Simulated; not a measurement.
Rows from a G0W0 calculation on SiO2 (Ima2) (G0W0 on LDA, plane waves, PAW; PAW set soft_1; 4×4×4 mesh, 840 empty bands, screening to 150 eV, PAW set soft_1 files), in eV. Spin-orbit coupling is left out.

```csv
row,k,band,start,Σx,Σc at the solution,Vxc
A,Γ,c1,5.229,-6.264,-2.988,-10.704
B,"(0.000, -0.500, -0.500)",v1,-0.400,-26.774,3.952,-21.018
C,Γ,v1,-0.683,-26.266,3.953,-20.469
D,Γ,c2,8.675,-5.401,-3.429,-10.579
E,"(0.000, -0.500, -0.500)",c2,8.102,-6.440,-3.145,-11.266
F,"(0.000, -0.500, -0.500)",c1,7.466,-8.036,-3.525,-13.427
```

**Question.** Work out each quasiparticle level and how far it moved.

The quasiparticle equation reads E = start + Σx + Σc(E) − Vxc.

```csv
row,E (eV),shift (eV)
A,6.680,+1.451
B,-2.204,−1.804
C,-2.527,−1.844
D,10.425,+1.750
E,9.782,+1.680
F,9.332,+1.866
```

The gap over the computed points goes from 5.63 eV to 8.88 eV.

Limits: not at the basis limit.

The run (G0W0, LDA, SiO2, 12 atoms, k-mesh 4×4×4, cutoff 420 eV, 840 empty bands, screening cutoff 150 eV, contour deformation) took 4.2 min on 1 × NVIDIA H100 80GB HBM3 (shared by up to 6 runs) with 2 threads of AMD EPYC 7R13 (Zen 3), shared host.

[Paths, hosts, dates, memory and timing lines, banners, echoed tables and standing remarks are left out of the program output.]

[Logs are printed without paths, hosts, clocks, repeated set-up lines and the standing remarks that a program may print on its own settings, such as how far it seeks lower states.]

[Runs of the session that timed out or met a known fault of the program may be left out.]

[Cells called generated may have been cut or substituted from an entry of the Crystallography Open Database or the Materials Project.]

[Hosts, paths, dates, database ids (printed as entryN), source tags and the programs' standing remarks are cut or masked in the printed files.]
